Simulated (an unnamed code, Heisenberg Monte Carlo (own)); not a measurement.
**RbFeO2: the spin model worked by hand**

The couplings of RbFeO2 come from one DFT run. What ordering temperature do they give in mean field, and can the program's values be reproduced by hand?

Method: LDA with U = 4.5 eV on Fe d; plane-wave spin-polarised DFT, collinear, default PAW files, exchange couplings from one run's states, in the unnamed code.

In doubt: warnings of the run leave room for a lower electronic state (unnamed code), so energies may not be the lowest and differences between runs may mislead; couplings from runs with rigid moments are approximate, which bears on exchange couplings and what follows from them.

## Step 1: Set-up

Symmetry: Fd-3m, No. 227, cubic system. The conventional cell has a = 8.593 Å, b = 8.593 Å, c = 8.593 Å, α = 90.00°, β = 90.00°, γ = 90.00°. Nearest to Rb lie 12 O at 3.56 Å and 4 Rb at 3.72 Å and 4 Fe at 3.72 Å. Fe has 4 O at 1.86 Å nearest. O has 2 Fe at 1.86 Å and 6 Rb at 3.56 Å nearest. Farther neighbours and most contacts between anions are not listed.

## Step 2: Given

Contents of input.yaml:

```yaml
crystal:
  lattice:
    - [0.0, 4.2965015, 4.2965015]
    - [4.2965015, 0.0, 4.2965015]
    - [4.2965015, 4.2965015, 0.0]
  atoms:
    - { symbol: Rb, position: [0.5, 0.5, 0.5] }
    - { symbol: Rb, position: [0.25, 0.25, 0.25] }
    - { symbol: Fe, position: [0.75, 0.75, 0.75], spin: 3.5 }
    - { symbol: Fe, position: [0.0, 0.0, 0.0], spin: -3.5 }
    - { symbol: O, position: [0.87500033, 0.87500033, 0.374999] }
    - { symbol: O, position: [0.87500033, 0.374999, 0.87500033] }
    - { symbol: O, position: [0.374999, 0.87500033, 0.87500033] }
    - { symbol: O, position: [0.87500033, 0.87500033, 0.87500033] }
magnetization:
  spin_polarized: true
kpoints:
  mp_grid: { grid: [6, 6, 6] }
  band_path:
    path:
      - [0.0, 0.0, 0.0]
      - [-0.5, -0.5, 0.0]
      - [-0.375, -0.375, 0.25]
      - [-0.375, 0.0, 0.375]
      - [0.0, 0.0, 0.0]
      - [0.0, 0.0, 0.5]
      - [-0.5, -0.25, 0.25]
    npoints: 11
hamiltonian:
  xc: lda
  hubbard:
    sites: [{ species: Fe, l: d, u_eff: 4.5, starting_ns: occupation_matrices }]
    projectors: ortho-atomic
scf:
  occupations: { method: fermi_dirac, width: 0.1 }
  lower_state_search: "off"
output:
  write_bands: true
  eigenstates:
    nscf_kmesh: { grid: [6, 6, 6] }
    top_band: c74
    exchange_couplings: { magnetic: [{ species: Fe }] }
checkpoint:
  read: ground.run
```

Started as:

```
$ dft run input.yaml --threads 4 --pin off --max-ram 8192MiB --backend cpu --events-out ev --progress --plain --runs-dir out
```

Numbers of over 12 decimals in the logs are rounded to 6 here.

The program printed:

```text
[...]
k-point 0 ↑: bands = [... 33 lower, 3.7785, 4.1989, 4.1989, 4.1989, 6.8814, 7.9101, 7.9101, 8.5180, ... 8 higher]
  k-point 1 ↑: bands = [... 33 lower, 3.7698, 4.2005, 4.2892, 4.2892, 7.2144, 7.9124, 7.9124, 8.3738, ... 8 higher]
  k-point 2 ↑: bands = [... 33 lower, 3.7722, 4.2039, 4.4074, 4.4074, 7.7678, 7.9176, 7.9176, 8.3671, ... 8 higher]
  k-point 15 ↓: bands = [... 33 lower, 3.9130, 4.3208, 4.4356, 4.5050, 7.7217, 7.9541, 7.9770, 8.1454, ... 8 higher]
Occupation matrices written to <dir>
[key lines of the parts left out:]
SCF converged after 16 iterations
Magnetization: 0.0000 μB (37.0000 up, 37.0000 down)
Free energy (F): -17398.268544 eV
Fermi energy:    5.950489 eV
```

Run time: 2.6 min. Hardware: 4 threads of Arm Neoverse V1, shared host; peak memory 1.8 GiB; 10 min of CPU time.

This run about the antiferromagnetic state, at constrained moments, gave the couplings below. The convention is E = −Σ J_ij e_i·e_j over ordered pairs of unit vectors, so every pair counts twice and J > 0 favours parallel moments. The Fe atoms that carry the moments see the same couplings, so one of them stands for all; s is +1 for neighbours whose moment is parallel in this state and −1 for opposed ones.

```
distance (Å)  neighbours z   s  J (meV)
        3.72             4  -1      -48
        6.08            12  +1    0.141
```

Shells beyond 6.08 Å are left out: from this cut on the running sum stays, over the next shells, within 2.5 % of the sum out to 10.5 Å, so closeness to the program's value is partly built in; the exercise shows the formula.

## Step 3: Mean-field temperature

In mean field each spin sees h = 2 J₀ m along its own direction, with J₀ = Σ z s J (the 2 comes from counting each pair twice). For classical unit spins m = coth x − 1/x with x = h/k_BT, which is x/3 for small x, so order sets in at k_BT = 2 J₀/3.

| distance (Å) | z × s × J | term (meV) | running J₀ (meV) | 2 J₀/3k_B (K) |
| --- | --- | --- | --- | --- |
| 3.72 | 4 × (-1) × (-48) | 192 | 192 | 1485 |
| 6.08 | 12 × (+1) × (0.141) | 1.69 | 194 | 1499 |

With k_B = 0.08617 meV/K: T = 2 × 193.7 / (3 × 0.08617) = 1499 K. The program, summing all shells, gives 1500 K.

## Step 4: Energies of other orders

The energy of a collinear order is −Σ z s J a spin, with the signs s of that order. Summed by program over every pair out to 10.5 Å, against the free energies of self-consistent runs at a smearing of 0.1 eV (meV a magnetic atom, above «antiferro +−»; q in fractions of the reciprocal vectors of the smallest cell):

| typed order | from the couplings | self-consistent | largest moment (μB) |
| --- | --- | --- | --- |
| antiferro q=(0,0,1/2) +−+− | 97.9 | 103 | 3.55 |
| antiferro q=(0,1/2,1/2) +−+− | 195 | 214 | 3.60 |
| ferro ++ | 385 | 467 | 3.70 |

## Step 5: Results

| Item | Value |
| --- | --- |
| J₀ from the table | 194 meV |
| mean-field temperature by hand | 1499 K |
| mean-field temperature of the program | 1500 K |

What this shows: The table gives J₀ = 194 meV and a mean-field temperature of 1499 K, 0.12 % from the program's value. Summed by distance, the neighbours at 3.72 Å support the order most, with 192 meV. The couplings miss the energies of the other orders by up to 18 %; leaving out the last 1 Å of pairs moves the sums by up to 0.0198 meV. Fluctuations lower the estimate: 845 K by Tyablikov, 902 K by Monte Carlo (own code), smoothed heat-capacity peak and 1002 K by its susceptibility peak, against 1500 K in mean field.

To bear in mind: In sibling runs with other settings (the kind of rotation and the functional; 1 of 4 at rigid moments) the mean-field temperature, where this order stays the lowest by its couplings, runs from 1428 to 1677 K. This exercise is set only for crystals whose listed pairs give the program's mean-field value within 4 %, so that agreement is no test of the method. Temperatures are for classical spins of fixed length. The cell is a computed entry of a database, at its computed volume; whether it is the phase that this substance takes at low temperature was not checked, so the results belong to this structure alone. The program's own search for lower states was off in the run that this rests on.

[Logs and program files are shortened in this print: banners, set-up blocks, solver, clock and traceback lines can be left out without a mark of their own.]

[Logs are printed without paths, hosts, clocks, repeated set-up lines and the standing remarks that a program may print on its own settings, such as how far it seeks lower states.]

[Hosts, paths, dates, database ids (printed as entryN), source tags and the programs' standing remarks are cut or masked in the printed files.]

[Where a cell is said to come from a database of computed structures, the database is the Materials Project.]
